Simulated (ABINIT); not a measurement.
## SrNiF6 (R-3m): one start, several treatments of the self-energy

Aim: compare treatments of exchange, screening and correlation for the gap of SrNiF6 (R-3m).

Main program and level: ABINIT 10.8.3; LDA and many-body steps on it, plane waves.

### Step 1. The starting structure

Symmetry: R-3m, No. 166, trigonal system. The conventional cell has a = 7.074 Å, b = 7.074 Å, c = 6.656 Å, α = 90.00°, β = 90.00°, γ = 120.00°. Nearest to Sr lie 12 F at 2.61 to 2.72 Å. Nearest to Ni lie 6 F at 1.80 Å. F has 1 Ni at 1.80 Å and 2 Sr at 2.61 to 2.72 Å nearest. Farther neighbours and most contacts between anions are not listed.

The cell and positions come from the Crystallography Open Database and are kept as given unless a step says otherwise.

### Step 2. Empty states on the mesh, 2×2×2 mesh, 209 bands

This step: ABINIT 10.8.3; DFT, LDA, plane waves, norm-conserving pseudopotentials.

The sums over transitions need many empty states on a uniform mesh; this step solves for them.

Input file run.abi:

```
acell 3*1.0 Angstrom
rprim 
  3.536999999979 2.042087902112 2.218666666700
  -3.536999999979 2.042087902112 2.218666666700
  -0.000000000000 -4.084175804224 2.218666666700
ntypat 3
znucl 38 28 9
natom 8
typat 1 2 3 3 3 3 3 3
xred 
  0.500000000000 0.500000000000 0.500000000000
  0.000000000000 0.000000000000 0.000000000000
  0.276000000000 0.916000000000 0.276000000000
  0.276000000000 0.276000000000 0.916000000000
  0.916000000000 0.276000000000 0.276000000000
  0.724000000000 0.084000000000 0.724000000000
  0.084000000000 0.724000000000 0.724000000000
  0.724000000000 0.724000000000 0.084000000000
pp_dirpath "pseudos"
pseudos "Sr.upf, Ni.upf, F.upf"
ecut 45
ngkpt 2 2 2
nshiftk 1
shiftk 0 0 0
kptopt 1
chksymbreak 0
iscf -2
irdden 1
istwfk *1
nband 209
nbdbuf 18
tolwfr 1e-09
nstep 60
prtvol 0
indata_prefix "in"
outdata_prefix "out"
tmpdata_prefix "tmp"
```

Launch:

```sh
> OMP_NUM_THREADS=1 mpirun -n 4 abinit run.abi > log
```

Numbers of over 12 decimals in the logs are rounded to 6 here.

The program printed:

```text
.Version 10.8.3 of ABINIT. v10.8.2 released Aug 2026.

 Symmetries : space group R-3 m (#166); Bravais hR (rhombohedral)
[... echo of the input left out ...]
== DATASET  1 ==================================================================
-   mpi_nproc: 4, omp_nthreads: 1 (-1 if OMP is not activated)

--- !DatasetInfo
iteration_state: {dtset: 1, }
dimensions: {natom: 8, nkpt: 4, mband: 209, nsppol: 1, nspinor: 1, nspden: 1, mpw: 9384, }
cutoff_energies: {ecut:  45.0, pawecutdg:  -1.0, }
[...]
2.82221    2.83939    2.83939    2.85743    2.86349    2.86681    2.88589    2.89814
   2.89814    2.89852    2.90220    2.93295    2.93295    3.02078    3.02170    3.02948
   3.03727
 prteigrs : prtvol=0 or 1, do not print more k-points.

== END DATASET(S) ==============================================================
================================================================================

 -outvars: echo values of variables after computation  --------
            nband         209
             nkpt           4
          spgroup         166
 [... the other variables as echoed above ...]

 Calculation completed.
```

It took 2.1 min on 4 MPI ranks of Arm Neoverse N1, shared host; peak memory 0.54 GiB; 8.3 min of CPU time.

Numbers from this step:

- gap: 0.9919 eV
- k of the valence top: 0.5, 0.5, 0
- k of the conduction bottom: 0, 0, 0
- least direct gap: 0.9984 eV
- k points computed: 4
- lowest point of the top converged band, above the valence top: 74.8765 eV

On this mesh the gap is 0.992 eV.

The density comes from a self-consistent run that is not shown.

### Step 3. Screening, 2×2×2 mesh, 98 bands, screening to 114.3 eV

The RPA dielectric matrix is built and inverted for each q.

This step: RPA screening on LDA, plane waves, norm-conserving pseudopotentials.

run.abi, as its differences from that of step 2:

```diff
@@ -26,10 +26,11 @@
 chksymbreak 0
-iscf -2
-irdden 1
 istwfk *1
-nband 209
-nbdbuf 18
-tolwfr 1e-09
-nstep 60
-prtvol 0
+occopt 1
+irdwfk 1
+optdriver 3
+nband 98
+ecuteps 4.2
+inclvkb 2
+awtr 1
+symchi 1
 indata_prefix "in"
```

The program printed:

```text
.Version 10.8.3 of ABINIT. v10.8.2 released Aug 2026.

 Symmetries : space group R-3 m (#166); Bravais hR (rhombohedral)
[... echo of the input left out ...]
== DATASET  1 ==================================================================
-   mpi_nproc: 4, omp_nthreads: 1 (-1 if OMP is not activated)

--- !DatasetInfo
iteration_state: {dtset: 1, }
dimensions: {natom: 8, nkpt: 4, mband: 98, nsppol: 1, nspinor: 1, nspden: 1, mpw: 9384, }
cutoff_energies: {ecut:  45.0, pawecutdg:  -1.0, }
electrons: {nelect:   7.00000000E+01, charge:   0.00000000E+00, occopt:   1.00000000E+00, tsmear:   1.00000000E-02, }

 SCREENING: Calculation of the susceptibility and dielectric matrices

 Based on a program developped by R.W. Godby, V. Olevano, G. Onida, and L. Reining.
 Incorporated in ABINIT by V. Olevano, G.-M. Rignanese, and M. Torrent.
.Using double precision arithmetic ; gwpc =  8

[... cell and pseudopotentials left out ...]
--------------------------------------------------------------------------------

 ==== K-mesh for the wavefunctions ====
 Number of points in the irreducible wedge :     4
[... list of points left out ...]
 Together with 12 symmetry operations and time-reversal symmetry
 yields     8 points in the full Brillouin Zone.

 ==== Q-mesh for the screening function ====
 Number of points in the irreducible wedge :     4
[... list of points left out ...]
 Together with 12 symmetry operations and time-reversal symmetry
 yields     8 points in the full Brillouin Zone.

 setmesh: FFT mesh size selected  =    36x   36x   36
          total number of points  =        46656

 vcoul_init : cutoff-mode = AUXILIARY_FUNCTION
 q-points for optical limit:   1
     1)      0.000010    0.000020    0.000030

- screening: taking advantage of time-reversal symmetry
- Maximum band index for partially occupied states nbvw = 35
- Remaining bands to be divided among processors   nbcw = 63
- Number of bands treated by each node ~15

 Number of electrons calculated from density =   70.0000; Expected =   70.0000
 average of density, n =  0.107882
 r_s =    1.3031
 omega_plasma =   31.6833 [eV]

 calculating chi0 at frequencies [eV] :
  1    0.000000E+00    0.000000E+00
  2    0.000000E+00    3.168326E+01

--------------------------------------------------------------------------------
  q-point number  1        q = ( 0.000000, 0.000000, 0.000000) [r.l.u.]
--------------------------------------------------------------------------------
[... chi0 elements left out ...]
 For q-point:  0.000010 0.000020 0.000030
  dielectric constant =   3.6655
  dielectric constant without local fields =   4.5786

  Average fulfillment of the sum rule on Im[epsilon] for q-point    1 :     31.72  [%]
[... wings left out ...]
  q-point number  2        q = ( 0.500000, 0.000000, 0.000000) [r.l.u.]
--------------------------------------------------------------------------------
[... chi0 elements left out ...]
  Average fulfillment of the sum rule on Im[epsilon] for q-point    2 :     38.39  [%]

 [... 2 further q-points ...]
```

Run time: 51 s. Hardware: 4 MPI ranks; peak memory 1.3 GiB.

Numbers from this step:

| Property | Result |
| --- | --- |
| ε∞ with local fields, on this mesh, along the program's q direction | 3.666 |
| the same without local fields | 4.579 |
| plasma frequency | 31.68 eV |
| plane waves in the screening matrix | 255 |

Local fields lower ε∞ by 20 %. On a Γ-centred mesh this coarse the value itself is usually too large, while a short band sum pulls it down.

### Step 4. G0W0, Godby-Needs plasmon pole

The self-energy is evaluated for the states that the input lists, and the levels follow from it, in one-shot runs by the linearised quasiparticle equation.

This step: G0W0 on LDA, plane waves, norm-conserving pseudopotentials.

run.abi, as its differences from that of step 3:

```diff
@@ -29,8 +29,17 @@
 irdwfk 1
-optdriver 3
+optdriver 4
 nband 98
+gwcalctyp 0
+ecutsigx 45
+symsigma 1
+nkptgw 2
+kptgw 
+  0.5000000000 0.5000000000 0.0000000000
+  0.0000000000 0.0000000000 0.0000000000
+bdgw 
+  34 37
+  34 37
 ecuteps 4.2
-inclvkb 2
-awtr 1
-symchi 1
+irdscr 1
+ppmodel 1
 indata_prefix "in"
```

The program printed:

```text
.Version 10.8.3 of ABINIT. v10.8.2 released Aug 2026.

 Symmetries : space group R-3 m (#166); Bravais hR (rhombohedral)
[... echo of the input left out ...]
== DATASET  1 ==================================================================
-   mpi_nproc: 4, omp_nthreads: 1 (-1 if OMP is not activated)

--- !DatasetInfo
iteration_state: {dtset: 1, }
dimensions: {natom: 8, nkpt: 4, mband: 98, nsppol: 1, nspinor: 1, nspden: 1, mpw: 9384, }
cutoff_energies: {ecut:  45.0, pawecutdg:  -1.0, }
electrons: {nelect:   7.00000000E+01, charge:   0.00000000E+00, occopt:   1.00000000E+00, tsmear:   1.00000000E-02, }

 SIGMA: Calculation of the GW corrections

 Based on a program developped by R.W. Godby, V. Olevano, G. Onida, and L. Reining.
 Incorporated in ABINIT by V. Olevano, G.-M. Rignanese, and M. Torrent.
.Using double precision arithmetic ; gwpc =  8

[... cell and pseudopotentials left out ...]
--------------------------------------------------------------------------------

 ==== K-mesh for the wavefunctions ====
 Number of points in the irreducible wedge :     4
[... list of points left out ...]
 Together with 12 symmetry operations and time-reversal symmetry
 yields     8 points in the full Brillouin Zone.

 ==== Q-mesh for screening function ====
 Number of points in the irreducible wedge :     4
[... list of points left out ...]
 Together with 12 symmetry operations and time-reversal symmetry
 yields     8 points in the full Brillouin Zone.

 vcoul_init : cutoff-mode = AUXILIARY_FUNCTION
 q-points for optical limit:   1
     1)      0.000010    0.000020    0.000030
 setmesh: FFT mesh size selected  =    54x   54x   54
          total number of points  =       157464

 Number of electrons calculated from density =   70.0000; Expected =   70.0000
 average of density, n =  0.107882
 r_s =    1.3031
 omega_plasma =   31.6833 [eV]

 === KS Band Gaps ===
  >>>> For spin  1
   Minimum direct gap =   0.9983 [eV], located at k-point      :   0.5000  0.5000  0.0000
   Fundamental gap    =   0.9920 [eV], Top of valence bands at :   0.5000  0.5000  0.0000
                                       Bottom of conduction at :   0.0000  0.0000  0.0000
 SIGMA fundamental parameters:
 PLASMON POLE MODEL  1
 number of plane-waves for SigmaX                 9349
 number of plane-waves for SigmaC and W            255
 number of plane-waves for wavefunctions          9349
 number of bands                                    98
 number of independent spin polarizations            1
 number of spinorial components                      1
 number of k-points in IBZ                           4
 number of q-points in IBZ                           4
 number of symmetry operations                      12
 number of k-points in BZ                            8
 number of q-points in BZ                            8
 number of frequencies for dSigma/dE                 9
 frequency step for dSigma/dE [eV]                0.25
 number of omega for Sigma on real axis              0
 max omega for Sigma on real axis  [eV]           0.00
 zcut for avoiding poles [eV]                     0.10

 EPSILON^-1 parameters (SCR file):
 dimension of the eps^-1 matrix on file            255
 dimension of the eps^-1 matrix used               255
 number of plane-waves for wavefunctions          9349
 number of bands                                    98
 number of q-points in IBZ                           4
 number of frequencies                               2
 number of real frequencies                          1
 number of imag frequencies                          1

 matrix elements of self-energy operator (all in [eV])

 Perturbative Calculation

--- !SelfEnergy_ee
iteration_state: {dtset: 1, }
kpoint     : [   0.500,    0.500,    0.000, ]
spin       : 1
KS_gap     :    0.998
QP_gap     :    3.475
Delta_QP_KS:    2.477
data: !SigmaeeData |
     Band     E0 <VxcDFT>   SigX SigC(E0)      Z dSigC/dE  Sig(E)    E-E0       E
       34   0.848 -28.619 -36.983   7.884   0.719  -0.391 -28.964  -0.345   0.503
       35   1.426 -27.598 -36.027   7.740   0.737  -0.358 -28.105  -0.507   0.918
       36   2.424 -28.643 -23.759  -2.209   0.736  -0.358 -26.673   1.970   4.394
       37   2.867 -28.851 -23.977  -2.157   0.729  -0.372 -26.871   1.980   4.847

--- !SelfEnergy_ee
iteration_state: {dtset: 1, }
kpoint     : [   0.000,    0.000,    0.000, ]
spin       : 1
KS_gap     :    1.370
QP_gap     :    4.123
Delta_QP_KS:    2.753
data: !SigmaeeData |
     Band     E0 <VxcDFT>   SigX SigC(E0)      Z dSigC/dE  Sig(E)    E-E0       E
       34   0.940 -28.728 -37.262   8.005   0.722  -0.385 -29.110  -0.382   0.558
       35   1.048 -23.481 -31.463   6.959   0.759  -0.318 -24.257  -0.776   0.272
       36   2.418 -28.617 -23.697  -2.237   0.737  -0.358 -26.640   1.977   4.395
       37   2.418 -28.617 -23.697  -2.237   0.737  -0.358 -26.640   1.977   4.395

== END DATASET(S) ==============================================================
================================================================================

 -outvars: echo values of variables after computation  --------
           etotal      0.0000000000E+00
            nband          98
             nkpt           4
          spgroup         166
 [... the other variables as echoed above ...]

 Calculation completed.
```

Wall time 12 s (4 MPI ranks); peak memory 0.98 GiB; 50 s of CPU time.

This step gave:

- G0W0 gap on the points computed: 3.476 eV
- starting gap on the mesh: 0.9919 eV
- k of the valence top: 0.5, 0.5, 0
- k of the conduction bottom: 0.5, 0.5, 0
- Z at the valence top: 0.737
- Z at the conduction bottom: 0.736
- least direct G0W0 gap on the computed points: 3.476 eV

The gap on the mesh goes from 0.99 eV to 3.48 eV, a correction of +2.48 eV.

### Step 5. G0W0, von der Linden-Horsch plasmon pole

run.abi, as its differences from that of step 4:

```diff
@@ -43,3 +43,3 @@
 irdscr 1
-ppmodel 1
+ppmodel 3
 indata_prefix "in"
```

The program printed:

```text
.Version 10.8.3 of ABINIT. v10.8.2 released Aug 2026.

 Symmetries : space group R-3 m (#166); Bravais hR (rhombohedral)
[... echo of the input left out ...]
== DATASET  1 ==================================================================
-   mpi_nproc: 4, omp_nthreads: 1 (-1 if OMP is not activated)

--- !DatasetInfo
iteration_state: {dtset: 1, }
dimensions: {natom: 8, nkpt: 4, mband: 98, nsppol: 1, nspinor: 1, nspden: 1, mpw: 9384, }
cutoff_energies: {ecut:  45.0, pawecutdg:  -1.0, }
electrons: {nelect:   7.00000000E+01, charge:   0.00000000E+00, occopt:   1.00000000E+00, tsmear:   1.00000000E-02, }

 SIGMA: Calculation of the GW corrections

 Based on a program developped by R.W. Godby, V. Olevano, G. Onida, and L. Reining.
 Incorporated in ABINIT by V. Olevano, G.-M. Rignanese, and M. Torrent.
.Using double precision arithmetic ; gwpc =  8

[... cell and pseudopotentials left out ...]
--------------------------------------------------------------------------------

 ==== K-mesh for the wavefunctions ====
 Number of points in the irreducible wedge :     4
[... list of points left out ...]
 Together with 12 symmetry operations and time-reversal symmetry
 yields     8 points in the full Brillouin Zone.

 ==== Q-mesh for screening function ====
 Number of points in the irreducible wedge :     4
[... list of points left out ...]
 Together with 12 symmetry operations and time-reversal symmetry
 yields     8 points in the full Brillouin Zone.

 vcoul_init : cutoff-mode = AUXILIARY_FUNCTION
 q-points for optical limit:   1
     1)      0.000010    0.000020    0.000030
 setmesh: FFT mesh size selected  =    54x   54x   54
          total number of points  =       157464

 Number of electrons calculated from density =   70.0000; Expected =   70.0000
[...]
number of omega for Sigma on real axis              0
 max omega for Sigma on real axis  [eV]           0.00
 zcut for avoiding poles [eV]                     0.10

 EPSILON^-1 parameters (SCR file):
 dimension of the eps^-1 matrix on file            255
 dimension of the eps^-1 matrix used               255
 number of plane-waves for wavefunctions          9349
 number of bands                                    98
 number of q-points in IBZ                           4
 number of frequencies                               2
 number of real frequencies                          1
 number of imag frequencies                          1

 matrix elements of self-energy operator (all in [eV])

 Perturbative Calculation

--- !SelfEnergy_ee
iteration_state: {dtset: 1, }
kpoint     : [   0.500,    0.500,    0.000, ]
spin       : 1
KS_gap     :    0.998
QP_gap     :    4.030
Delta_QP_KS:    3.032
data: !SigmaeeData |
     Band     E0 <VxcDFT>   SigX SigC(E0)      Z dSigC/dE  Sig(E)    E-E0       E
       34   0.848 -28.619 -36.983   7.970   0.861  -0.161 -28.958  -0.339   0.509
       35   1.426 -27.598 -36.027   7.875   0.859  -0.164 -28.074  -0.476   0.950
       36   2.424 -28.643 -23.759  -1.921   0.863  -0.159 -26.087   2.556   4.980
[...]
--- !SelfEnergy_ee
iteration_state: {dtset: 1, }
kpoint     : [   0.000,    0.000,    0.000, ]
spin       : 1
KS_gap     :    1.370
QP_gap     :    4.779
Delta_QP_KS:    3.409
data: !SigmaeeData |
     Band     E0 <VxcDFT>   SigX SigC(E0)      Z dSigC/dE  Sig(E)    E-E0       E
[...]
36   2.418 -28.617 -23.697  -1.952   0.863  -0.159 -26.056   2.562   4.979
       37   2.418 -28.617 -23.697  -1.952   0.863  -0.159 -26.056   2.562   4.979

== END DATASET(S) ==============================================================
================================================================================

 -outvars: echo values of variables after computation  --------
           etotal      0.0000000000E+00
            nband          98
             nkpt           4
          spgroup         166
 [... the other variables as echoed above ...]

 Calculation completed.
```

Elapsed: 9.2 s, on 4 MPI ranks; peak memory 0.92 GiB.

This step gave:

| Property | Result |
| --- | --- |
| G0W0 gap on the points computed | 4.029 eV |
| starting gap on the mesh | 0.9919 eV |
| k of the valence top | 0.5, 0.5, 0 |
| k of the conduction bottom | 0, 0, 0 |
| Z at the valence top | 0.859 |
| Z at the conduction bottom | 0.863 |
| least direct G0W0 gap on the computed points | 4.03 eV |

Against G0W0 in ABINIT (2×2×2 mesh, 98 bands, screening to 114.3 eV, Godby-Needs plasmon pole), the gap moves by +0.553 eV.

### Step 6. G0W0, Hybertsen-Louie plasmon pole

run.abi, as its differences from that of step 5:

```diff
@@ -43,3 +43,3 @@
 irdscr 1
-ppmodel 3
+ppmodel 2
 indata_prefix "in"
```

The program printed:

```text
.Version 10.8.3 of ABINIT. v10.8.2 released Aug 2026.

 Symmetries : space group R-3 m (#166); Bravais hR (rhombohedral)
[... echo of the input left out ...]
== DATASET  1 ==================================================================
-   mpi_nproc: 4, omp_nthreads: 1 (-1 if OMP is not activated)

--- !DatasetInfo
iteration_state: {dtset: 1, }
dimensions: {natom: 8, nkpt: 4, mband: 98, nsppol: 1, nspinor: 1, nspden: 1, mpw: 9384, }
cutoff_energies: {ecut:  45.0, pawecutdg:  -1.0, }
[...]
Band     E0 <VxcDFT>   SigX SigC(E0)      Z dSigC/dE  Sig(E)    E-E0       E
[...]
36   2.418 -28.617 -23.697  -1.686   0.881  -0.135 -25.767   2.851   5.268
       37   2.418 -28.617 -23.697  -1.686   0.881  -0.135 -25.767   2.851   5.268

== END DATASET(S) ==============================================================
================================================================================

 -outvars: echo values of variables after computation  --------
           etotal      0.0000000000E+00
            nband          98
             nkpt           4
          spgroup         166
 [... the other variables as echoed above ...]

 Calculation completed.
```

It took 12 s on 4 MPI ranks; peak memory 0.97 GiB.

This step gave:

```
G0W0 gap on the points computed              : 5.479 eV
starting gap on the mesh                     : 0.9919 eV
k of the valence top                         : 0.5, 0.5, 0
k of the conduction bottom                   : 0.5, 0.5, 0
least direct G0W0 gap on the computed points : 5.479 eV
```

Against G0W0 in ABINIT (2×2×2 mesh, 98 bands, screening to 114.3 eV, Godby-Needs plasmon pole), the gap moves by +2.003 eV.

[end of part 1 of 2]

[Paths, hosts, dates, memory and timing lines, banners, echoed tables and standing remarks are left out of the program output.]

[Logs are printed without paths, hosts, clocks, repeated set-up lines and the standing remarks that a program may print on its own settings, such as how far it seeks lower states.]

[Runs of the session that timed out or met a known fault of the program may be left out.]

[Hosts, paths, dates, database ids (printed as entryN), source tags and the programs' standing remarks are cut or masked in the printed files.]

[G0W0 gaps are taken among the corrected bands and points alone; a level outside them can change the order at an edge.]

[Where the unnamed code stands beside ABINIT at settings called matched, ABINIT's density can come from a denser mesh and the files from another edition; pairs whose starting gaps differed by over 0.03 eV were left out, so agreement reads better than it is.]
